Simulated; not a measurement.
# Which way do the moments of FeI2 point?, part 2 of 2

Spin–orbit coupling ties the moments of FeI2 to the lattice. Along which direction, and how strongly?

Plane-wave spin-polarised DFT; first run at PBEsol with U = 4.5 eV on Fe d; each input names its own settings.

So far. Step 3 (Anisotropy on a 6×3×4 mesh): The directions spread over 4.43 meV a cell, the easiest of those tried, (0.71, 0.00, 0.71), lying 45° from the conventional c axis. The largest of the run's measures of uncertainty (scatter between sub-meshes where computed, gap between the sums, terms beyond first order) is 5.23 meV.

The database entry behind the starting cell has ideal inner coordinates that were not refined, so it need not match the best structure at ambient conditions.

## Step 4: Anisotropy on a 10×5×6 mesh

Level of this step: PBEsol with U = 4.5 eV on Fe d; plane-wave spin-polarised DFT, collinear, default PAW files, magnetocrystalline anisotropy from one run's states.

Differences of this size are sensitive to the sampling, so the pass is repeated on another mesh.

Input file input.yaml:

```yaml
crystal:
  lattice:
    - [4.04, 0.0, 0.0]
    - [-4.04, 6.9974852626, 0.0]
    - [0.0, 0.0, 6.75]
  atoms:
    - { symbol: Fe, position: [0.0, 0.0, 0.0], spin: 3.6 }
    - { symbol: Fe, position: [0.0, 0.5, 0.0], spin: -3.6 }
    - { symbol: I, position: [0.3333333333, 0.3333333334, 0.25] }
    - { symbol: I, position: [0.3333333333, 0.8333333333, 0.25] }
    - { symbol: I, position: [0.6666666667, 0.1666666666, 0.75] }
    - { symbol: I, position: [0.6666666667, 0.6666666666, 0.75] }
magnetization:
  spin_polarized: true
kpoints:
  mp_grid: { grid: [6, 3, 4] }
hamiltonian:
  xc: pbesol
  hubbard:
    sites: [{ species: Fe, l: d, u_eff: 4.5, starting_ns: occupation_matrices }]
scf:
  occupations: { method: fermi_dirac, width: 0.1 }
  lower_state_search: "off"
output:
  eigenstates:
    nscf_kmesh: { grid: [10, 5, 6] }
    top_band: c100
    magnetocrystalline_anisotropy: {}
checkpoint:
  read: ground.run
```

On the command line:

```bash
> dft run input.yaml --threads 4 --pin off --max-ram 8192MiB --backend cpu --events-out ev --progress --plain --runs-dir out
```

Numbers of over 12 decimals in the logs are rounded to 6 here.

Log:

```text
[...]
Crystal: 6 atoms, lattice volume = 190.821 Å³
Basis set: ecut = 420 eV, 3761 PW (Γ)
Bands: 65, of which v1, the nominal top of the filled ones, is band 50 counted from 1 (49 counted from 0)
Symmetry: 2 space group operations
k-points: 38 of 72
[...]
Starting moments: Σ|m| = 7.2 μB on 2 of 6 sites
[...]
SCF iter  12: F=-38624.791757 eV  HF=-38624.791757 eV  |F-HF|=3.12e-8  |Δ(HF+E_count)|=   1.29e-7  Δρ=3.69e-6 (↑3.69e-6 ↓3.69e-6)  dr2=2.19e-8  dr2_m=1.03e-8  M=0.000 μB ∫|m|=7.719 μB  ethr=4.46e-11  ⟨swp⟩=1.0  Hψ=13728  notcnv=0
SCF 1 converged in 12 iterations: F = -38624.791757 eV  dr2 = 2.19e-8
[...]
Magnetocrystalline anisotropy: 0 of 152 k-points coupled
Magnetocrystalline anisotropy: 42 of 152 k-points coupled
[...]
Magnetocrystalline anisotropy: 152 of 152 k-points coupled
[...]
SCF converged after 12 iterations
[...]
Magnetization: 0.0000 μB (50.0000 up, 50.0000 down)
Absolute magnetization: 7.7174 μB (∫|ρ↑−ρ↓|, with the PAW one-centre terms)
[...]
Per-site moments (μB) at R_I (Å): [(3.647807, 1.187555), (-3.647807, 1.187555), (-0.019777, 1.187555), (0.019777, 1.187555), (0.019777, 1.187555), (-0.019777, 1.187555)]
Free energy (F): -38624.791757 eV
[...]
Internal energy: -38624.791727 eV  (E = F + TS)
E sigma→0 (E₀):  -38624.791742 eV
Entropy (-TS):   -0.000030 eV (-0.005 meV/atom)
Fermi energy:    7.784854 eV
[...]
--- Specified on-site occupations, and those of the state reported ---
  electrons in the specified blocks: 12.6280 specified, 12.6280 found
[...]
--- Band table (eV; the first three rows and the last of 76) ---
  k-point 0 ↑: bands = [... 46 lower, 6.4616, 6.5149, 6.5544, 6.6521, 9.0900, 9.1061, 9.2944, 9.8938, ... 11 higher]
  k-point 1 ↑: bands = [... 46 lower, 6.4196, 6.4531, 6.5982, 6.6572, 9.0634, 9.1231, 9.3682, 9.8435, ... 11 higher]
  k-point 2 ↑: bands = [... 46 lower, 6.3713, 6.4069, 6.6230, 6.6528, 9.0283, 9.1374, 9.4018, 9.9182, ... 11 higher]
  k-point 37 ↓: bands = [... 46 lower, 5.2407, 5.3622, 6.1389, 6.1687, 8.9901, 9.1943, 9.4436, 10.1513, ... 11 higher]
Occupation matrices written to <dir>
```

Wall time 7.6 min (4 threads of Arm Neoverse N1, shared host); peak memory 4.2 GiB.

Numbers from this step:

```
free energy                     : -38624.7918 eV
gap by band count               : 2.125 eV
symmetry operations             : 2
final state                     : antiferromagnetic
electrons in the Hubbard shells : 6.314, 6.314 electrons
kernel scale                    : 1.014
Goldstone residual              : 0.008365
```

Force theorem, second variation; meV a cell from the first direction. Anisotropy, by row:

```
      x        y        z  energy (meV)  energy tetrahedra (meV)  beyond first order (meV)  on atom Fe1 (meV)  on atom Fe2 (meV)  on atom I3 (meV)  on atom I4 (meV)  on atom I5 (meV)
      1        0        0             0                        0                     1.191                  0                  0                 0                 0                 0
      0        1        0         2.747                    2.747                   0.07262              1.233              1.233            0.3526            0.3526            0.3526
      0        0        1        -0.519                  -0.5195                     3.007            -0.7165            -0.7165           0.01323           0.01323           0.01323
 0.7071   0.7071        0         3.344                    3.345                   0.01452              1.625              1.625             0.329             0.329             0.329
 0.7071  -0.7071        0       -0.1998                  -0.1997                      1.86            -0.3784            -0.3784           0.02525           0.02525           0.02525
      0   0.7071   0.7071         1.418                    1.418                     1.652             0.3426             0.3426            0.2373            0.2373            0.2373
      0   0.7071  -0.7071        0.2144                   0.2144                    0.2225             0.1564             0.1564            0.1193            0.1193            0.1193
 0.7071        0   0.7071         -1.09                    -1.09                    0.1213            -0.4866            -0.4866           0.02587           0.02587           0.02587
-0.7071        0   0.7071        0.6131                   0.6123                     5.227            -0.2291            -0.2291           -0.0271           -0.0271           -0.0271
   0.36     0.48      0.8        0.6535                   0.6536                    0.7036             0.1582             0.1582             0.201             0.201             0.201
```

The directions spread over 4.43 meV a cell, the easiest of those tried, (0.71, 0.00, 0.71), lying 45° from the conventional c axis. The largest of the run's measures of uncertainty (scatter between sub-meshes where computed, gap between the sums, terms beyond first order) is 5.23 meV.

## Step 5: The meshes together

```
  mesh  range of energies (meV a cell)  easiest, from c (°)     time
 6×3×4                            4.43                   45  3.6 min
10×5×6                            4.43                   45  7.6 min
```

## Step 6: Outcome

| Quantity | Value |
| --- | --- |
| spread of the directions' energies | 4.43 meV a cell |
| largest measure of uncertainty | 5.23 meV |

What this shows: The easy direction is not determined: the directions spread over 4.43 meV a cell, while its error estimate, its scatter between sub-meshes or the gap between its two sums reaches 5.23 meV. Between the last two meshes the direction of the smeared sum stays and the size goes from 4.43 to 4.43 meV. The run's own quadratic fit puts the easiest axis at (-0.68, 0.35, -0.65), 50° from c, and the hardest at (0.43, 0.90, 0.04), 5.36 meV higher.

What this leaves open: The dipole–dipole energy is not included. The cell is a database entry; whether it is the phase that this substance takes at low temperature was not checked, so the results belong to this structure alone. The program's own search for lower states was off in the run that this rests on.

[Logs and program files are shortened in this print: banners, set-up blocks, solver, clock and traceback lines can be left out without a mark of their own.]

[Logs are printed without paths, hosts, clocks, repeated set-up lines and the standing remarks that a program may print on its own settings, such as how far it seeks lower states.]

[Hosts, paths, dates, database ids (printed as entryN), source tags and the programs' standing remarks are cut or masked in the printed files.]

[Where a cell is said to come from a database of computed structures, the database is the Materials Project.]
